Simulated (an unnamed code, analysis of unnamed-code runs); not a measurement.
# Interstitial Mn in Si: charge-transition level, PBE

Aim: the charge-transition level of interstitial Mn in Si, to be set beside the measurement. Set-up: PBE, 64-site cell, PBE lattice, 420 eV, k: the single point 1/4 1/4 1/4 then 2x2x2 shifted 0.5 0.5 0.5, symmetric start. The model is a cell of 64 host atoms with 1 Mn put in. The level is the Fermi energy at which two charge states have equal formation energy, after a correction for the images of the charge. Another start tests whether the structure found is the lowest.

Measured beforehand: (+1/0) level below the conduction-band bottom: 0.42 eV, by DLTS (quoted in “Electronic structure of transition-atom impurities in semiconductors: Substitutional 3d impurities in silicon”, 1983, A. Zunger and U. Lindefelt, quoting earlier work (1981)). The calculation is set beside it at the end.

Calculated with the unnamed code; plane-wave PAW DFT, PBE; relaxation of all atoms of a defect supercell.

This is a report of a sequence of runs, with most program output left out.

### Step 1. Set-up

The cell holds 65 atoms: 64 Si and 1 Mn. Its edges and angles: a = 10.940 Å, b = 10.940 Å, c = 10.940 Å, α = 90.0°, β = 90.0°, γ = 90.0°. It derives from Si (space group Fd-3m). Nearest the centre at fractional (0.625, 0.625, 0.125): Mn65 at 0.00 Å, Si49 at 2.37 Å, Si51 at 2.37 Å, Si50 at 2.37 Å, Si52 at 2.37 Å, Si61 at 2.73 Å, Si38 at 2.73 Å, Si23 at 2.73 Å. The cell carries charge +1.

The host's primitive cell comes from a first run (plane-wave PAW DFT, PBE; relaxation of the host's cell and atoms): vectors of 3.868, 3.868 and 3.868 Å. That is 20.46 Å³ an atom, 2.2 % over the diffraction cell's volume. The supercell is built on it.

### Step 2. Relaxation, charge +1

Every later number rests on the structure around the defect, so the atoms are relaxed at the host's lattice first.

relax0/input.yaml reads:

```yaml
relax:
  f_tol: 0.02
  max_steps: 80
  escape_saddle: false
crystal:
  lattice:
    - [10.93956648, 0.0, 0.0]
    - [0.0, 10.93956648, 0.0]
    - [0.0, 0.0, 10.93956648]
  atoms:
    - { symbol: Si, position: [0.0, 0.0, 0.25] }
    - { symbol: Si, position: [0.0, 0.25, 0.0] }
    - { symbol: Si, position: [0.25, 0.0, 0.0] }
    - { symbol: Si, position: [0.25, 0.25, 0.25] }
    - { symbol: Si, position: [0.125, 0.125, 0.375] }
    - { symbol: Si, position: [0.125, 0.375, 0.125] }
    - { symbol: Si, position: [0.375, 0.125, 0.125] }
    - { symbol: Si, position: [0.375, 0.375, 0.375] }
    - { symbol: Si, position: [0.0, 0.0, 0.75] }
    - { symbol: Si, position: [0.0, 0.25, 0.5] }
    - { symbol: Si, position: [0.25, 0.0, 0.5] }
    - { symbol: Si, position: [0.25, 0.25, 0.75] }
    - { symbol: Si, position: [0.125, 0.125, 0.875] }
    - { symbol: Si, position: [0.125, 0.375, 0.625] }
    - { symbol: Si, position: [0.375, 0.125, 0.625] }
    - { symbol: Si, position: [0.375, 0.375, 0.875] }
    - { symbol: Si, position: [0.0, 0.5, 0.25] }
    - { symbol: Si, position: [0.0, 0.75, 0.0] }
    - { symbol: Si, position: [0.25, 0.5, 0.0] }
    - { symbol: Si, position: [0.25, 0.75, 0.25] }
    - { symbol: Si, position: [0.125, 0.625, 0.375] }
    - { symbol: Si, position: [0.125, 0.875, 0.125] }
    - { symbol: Si, position: [0.375, 0.625, 0.125] }
    - { symbol: Si, position: [0.375, 0.875, 0.375] }
    - { symbol: Si, position: [0.0, 0.5, 0.75] }
    - { symbol: Si, position: [0.0, 0.75, 0.5] }
    - { symbol: Si, position: [0.25, 0.5, 0.5] }
    - { symbol: Si, position: [0.25, 0.75, 0.75] }
    - { symbol: Si, position: [0.125, 0.625, 0.875] }
    - { symbol: Si, position: [0.125, 0.875, 0.625] }
    - { symbol: Si, position: [0.375, 0.625, 0.625] }
    - { symbol: Si, position: [0.375, 0.875, 0.875] }
    - { symbol: Si, position: [0.5, 0.0, 0.25] }
    - { symbol: Si, position: [0.5, 0.25, 0.0] }
    - { symbol: Si, position: [0.75, 0.0, 0.0] }
    - { symbol: Si, position: [0.75, 0.25, 0.25] }
    - { symbol: Si, position: [0.625, 0.125, 0.375] }
    - { symbol: Si, position: [0.625, 0.375, 0.125] }
    - { symbol: Si, position: [0.875, 0.125, 0.125] }
    - { symbol: Si, position: [0.875, 0.375, 0.375] }
    - { symbol: Si, position: [0.5, 0.0, 0.75] }
    - { symbol: Si, position: [0.5, 0.25, 0.5] }
    - { symbol: Si, position: [0.75, 0.0, 0.5] }
    - { symbol: Si, position: [0.75, 0.25, 0.75] }
    - { symbol: Si, position: [0.625, 0.125, 0.875] }
    - { symbol: Si, position: [0.625, 0.375, 0.625] }
    - { symbol: Si, position: [0.875, 0.125, 0.625] }
    - { symbol: Si, position: [0.875, 0.375, 0.875] }
    - { symbol: Si, position: [0.5, 0.5, 0.25] }
    - { symbol: Si, position: [0.5, 0.75, 0.0] }
    - { symbol: Si, position: [0.75, 0.5, 0.0] }
    - { symbol: Si, position: [0.75, 0.75, 0.25] }
    - { symbol: Si, position: [0.625, 0.625, 0.375] }
    - { symbol: Si, position: [0.625, 0.875, 0.125] }
    - { symbol: Si, position: [0.875, 0.625, 0.125] }
    - { symbol: Si, position: [0.875, 0.875, 0.375] }
    - { symbol: Si, position: [0.5, 0.5, 0.75] }
    - { symbol: Si, position: [0.5, 0.75, 0.5] }
    - { symbol: Si, position: [0.75, 0.5, 0.5] }
    - { symbol: Si, position: [0.75, 0.75, 0.75] }
    - { symbol: Si, position: [0.625, 0.625, 0.875] }
    - { symbol: Si, position: [0.625, 0.875, 0.625] }
    - { symbol: Si, position: [0.875, 0.625, 0.625] }
    - { symbol: Si, position: [0.875, 0.875, 0.875] }
    - { symbol: Mn, position: [0.625, 0.625, 0.125], spin: 4.0 }
  host:
    repeats: [2, 2, 2]
    atoms:
      - { symbol: Si, position: [0.0, 0.0, 0.5] }
      - { symbol: Si, position: [0.0, 0.5, 0.0] }
      # ... 6 more atoms of the perfect host
total_charge: 1
basis:
  ecutwfc: 420
  xc_grid: 2
hamiltonian:
  xc: pbe
kpoints:
  mp_grid: { grid: [1, 1, 1], shift: [0.25, 0.25, 0.25] }
magnetization:
  spin_polarized: true
  initial_magnetization: 4
  spin_locking: { lock_magnetization: hard }
scf:
  occupations: { method: fermi_dirac, width: 0.01 }
  max_iter: 120
output:
  forces: true
  charged_corrections:
    epsilon: 12.98
    static_epsilon: 12.98
    defect_position: [0.625, 0.625, 0.125]
checkpoint:
  write: "../relax0.run"
  compress: false
  write_wavefunctions: true
  write_every: 100000
```

Started as:

```bash
$ dft run input.yaml --threads 2 --pin off --max-ram 4710MiB --backend cpu --events-out ev --progress --plain --runs-dir out
```

It took 3 min on 2 threads of Arm Neoverse V2, shared host; peak memory 2.8 GiB.

The steps of the relaxation:

```
step  energy less that of the first step (eV)  largest force component (eV/Å)
   1                                   0.0000                          0.7168
   2                                  -0.1779                          0.2722
   3                                  -0.1980                          0.0181
   4                                  -0.1980                          0.0182
```

Forces are held to the 6 operations that the run works with; a distortion that breaks them can't arise in this run.

The atoms that moved most (Å):

```csv
atom,dx,dy,dz,length
Si50,-0.040,0.075,-0.040,0.094
Si51,0.075,-0.040,-0.040,0.094
Si49,-0.040,-0.040,0.075,0.094
Si32,-0.047,0.034,-0.047,0.075
Si48,0.034,-0.047,-0.047,0.075
Si8,-0.047,-0.047,0.034,0.075
Si53,-0.005,-0.005,0.039,0.039
Si55,0.039,-0.005,-0.005,0.039
```

Neighbours of Mn65 at the end:

| atom | distance (Å) |
| --- | --- |
| Si52 | 2.405 |
| Si49 | 2.455 |
| Si50 | 2.455 |
| Si51 | 2.455 |
| Si23 | 2.718 |
| Si61 | 2.718 |
| Si38 | 2.718 |
| Si55 | 2.779 |
| Si54 | 2.779 |
| Si53 | 2.779 |

This step gave:

```
free energy                           : -44595.6140 eV
total moment                          : 4 μB
integral of the absolute spin density : 4.570 μB
spin contamination                    : 0.1560
```

The series, run alike:

| run | outcome | energy less the first (eV) | moment (μB) | time |
| --- | --- | --- | --- | --- |
| relaxation, charge +1 | converged | 0.0000 | 4.00 | 3 min |
| relaxation, charge 0 | converged | 6.6551 | 3.00 | 3.1 min |

The relaxation ends 3.0 meV an atom lower, with a largest force component of 0.018 eV/Å.

### Step 3. Single point, charge +1

The relaxed structure is kept, and the final numbers are taken at the final level and k-points.

This step: plane-wave PAW DFT, PBE; single point of a defect supercell.

point0/input.yaml reads:

```yaml
crystal:
  lattice:
    - [10.93956648, 0.0, 0.0]
    - [0.0, 10.93956648, 0.0]
    - [0.0, 0.0, 10.93956648]
  atoms:
    - { symbol: Si, position: [0.000169471, 0.000169471, 0.249300545] }
    - { symbol: Si, position: [0.00068214, 0.24933199, 0.00070713] }
[... 20 atom lines left out ...]
    - { symbol: Si, position: [0.376021601, 0.624538475, 0.124538475] }
[... 12 atom lines left out ...]
    - { symbol: Si, position: [0.750079435, 0.251286238, 0.250079435] }
[... 1 atom line left out ...]
    - { symbol: Si, position: [0.624538475, 0.376021601, 0.124538475] }
[... 10 atom lines left out ...]
    - { symbol: Si, position: [0.496321824, 0.496321824, 0.256822605] }
    - { symbol: Si, position: [0.496321824, 0.756822605, -0.003678176] }
    - { symbol: Si, position: [0.756822605, 0.496321824, -0.003678176] }
    - { symbol: Si, position: [0.751434953, 0.751434953, 0.251434953] }
    - { symbol: Si, position: [0.624534082, 0.624534082, 0.378525829] }
    - { symbol: Si, position: [0.624534082, 0.878525829, 0.124534082] }
    - { symbol: Si, position: [0.878525829, 0.624534082, 0.124534082] }
[... 5 atom lines left out ...]
    - { symbol: Si, position: [0.624538475, 0.624538475, 0.876021601] }
[... 3 atom lines left out ...]
    - { symbol: Mn, position: [0.624502736, 0.624502736, 0.124502736], spin: 4.0 }
  host:
    repeats: [2, 2, 2]
    atoms:
      - { symbol: Si, position: [0.0, 0.0, 0.5] }
      - { symbol: Si, position: [0.0, 0.5, 0.0] }
      # ... 6 more atoms of the perfect host
total_charge: 1
basis:
  ecutwfc: 420
  xc_grid: 2
hamiltonian:
  xc: pbe
kpoints:
  mp_grid: { grid: [2, 2, 2], shift: [0.5, 0.5, 0.5] }
magnetization:
  spin_polarized: true
  initial_magnetization: 4
  spin_locking: { lock_magnetization: hard }
scf:
  occupations: { method: fermi_dirac, width: 0.01 }
  max_iter: 120
output:
  forces: true
  charged_corrections:
    epsilon: 12.98
    static_epsilon: 12.98
    defect_position: [0.625, 0.625, 0.125]
  eigenvalues: true
checkpoint:
  read: "../relax0.run"
  write: "../point0.run"
  compress: false
  write_wavefunctions: true
  write_every: 100000
```

The job ended after 2 min (2 threads; peak memory 3.1 GiB).

This step gave:

| Property | Result |
| --- | --- |
| free energy | -44595.5389 eV |
| total moment | 4.000 μB |
| integral of the absolute spin density | 4.470 μB |
| spin contamination | 0.1692 |

The series, run alike:

```
                    run    outcome  energy less the first (eV)  moment (μB)   time
single point, charge +1  converged                      0.0000         4.00  2 min
 single point, charge 0  converged                      6.6044         3.00  4 min
```

### Step 4. Charge-transition levels

A charged cell feels its images and has its own zero of potential; this step corrects both and places the level between the host's band edges.

This step: place-levels on PBE runs: charge-transition levels with image-charge correction and potential alignment at the atomic sites.

levels.yaml reads:

```yaml
host:
  run: host.point.run
  levels_from: { run: edges.run }
states: [point0.run, point1.run]
geometry_from:
  point0.run: relax0.run
  point1.run: relax1.run
  host.point.run: host.relax.run
```

Started as:

```bash
$ dft place-levels levels.yaml -- --threads 2 --pin off --max-ram 4710MiB
```

Elapsed: 0.15 s, on 2 threads.

Read from the output:

```yaml
gap: 0.5955 eV
```

### Step 5. Results

```json
{
 "static dielectric constant used": "13.0",
 "band gap of the host": "0.60 eV",
 "(plus 1/0) level below the conduction-band bottom": "0.33 eV",
 "time of the whole chain": "13 min on 2 threads"
}
```

What this shows: (+1/0) level below the conduction-band bottom: computed 0.33 eV, measured 0.42 eV; 0.09 eV shallower than the measurement. The level is counted in a gap of 0.60 eV, and the correction is screened by a dielectric constant of 13.0 from a linear-response run on the host (PBE). Levels hang on the band edges, which semilocal functionals place too close together.

[Logs are printed without paths, hosts, clocks, repeated set-up lines and the standing remarks that a program may print on its own settings, such as how far it seeks lower states.]

[Hosts, paths, dates, database ids (printed as entryN), source tags and the programs' standing remarks are cut or masked in the printed files.]

[For some hosts the program warned that the k-mesh of the response run may be too coarse for force constants and the static dielectric constant; such warnings are not shown here.]
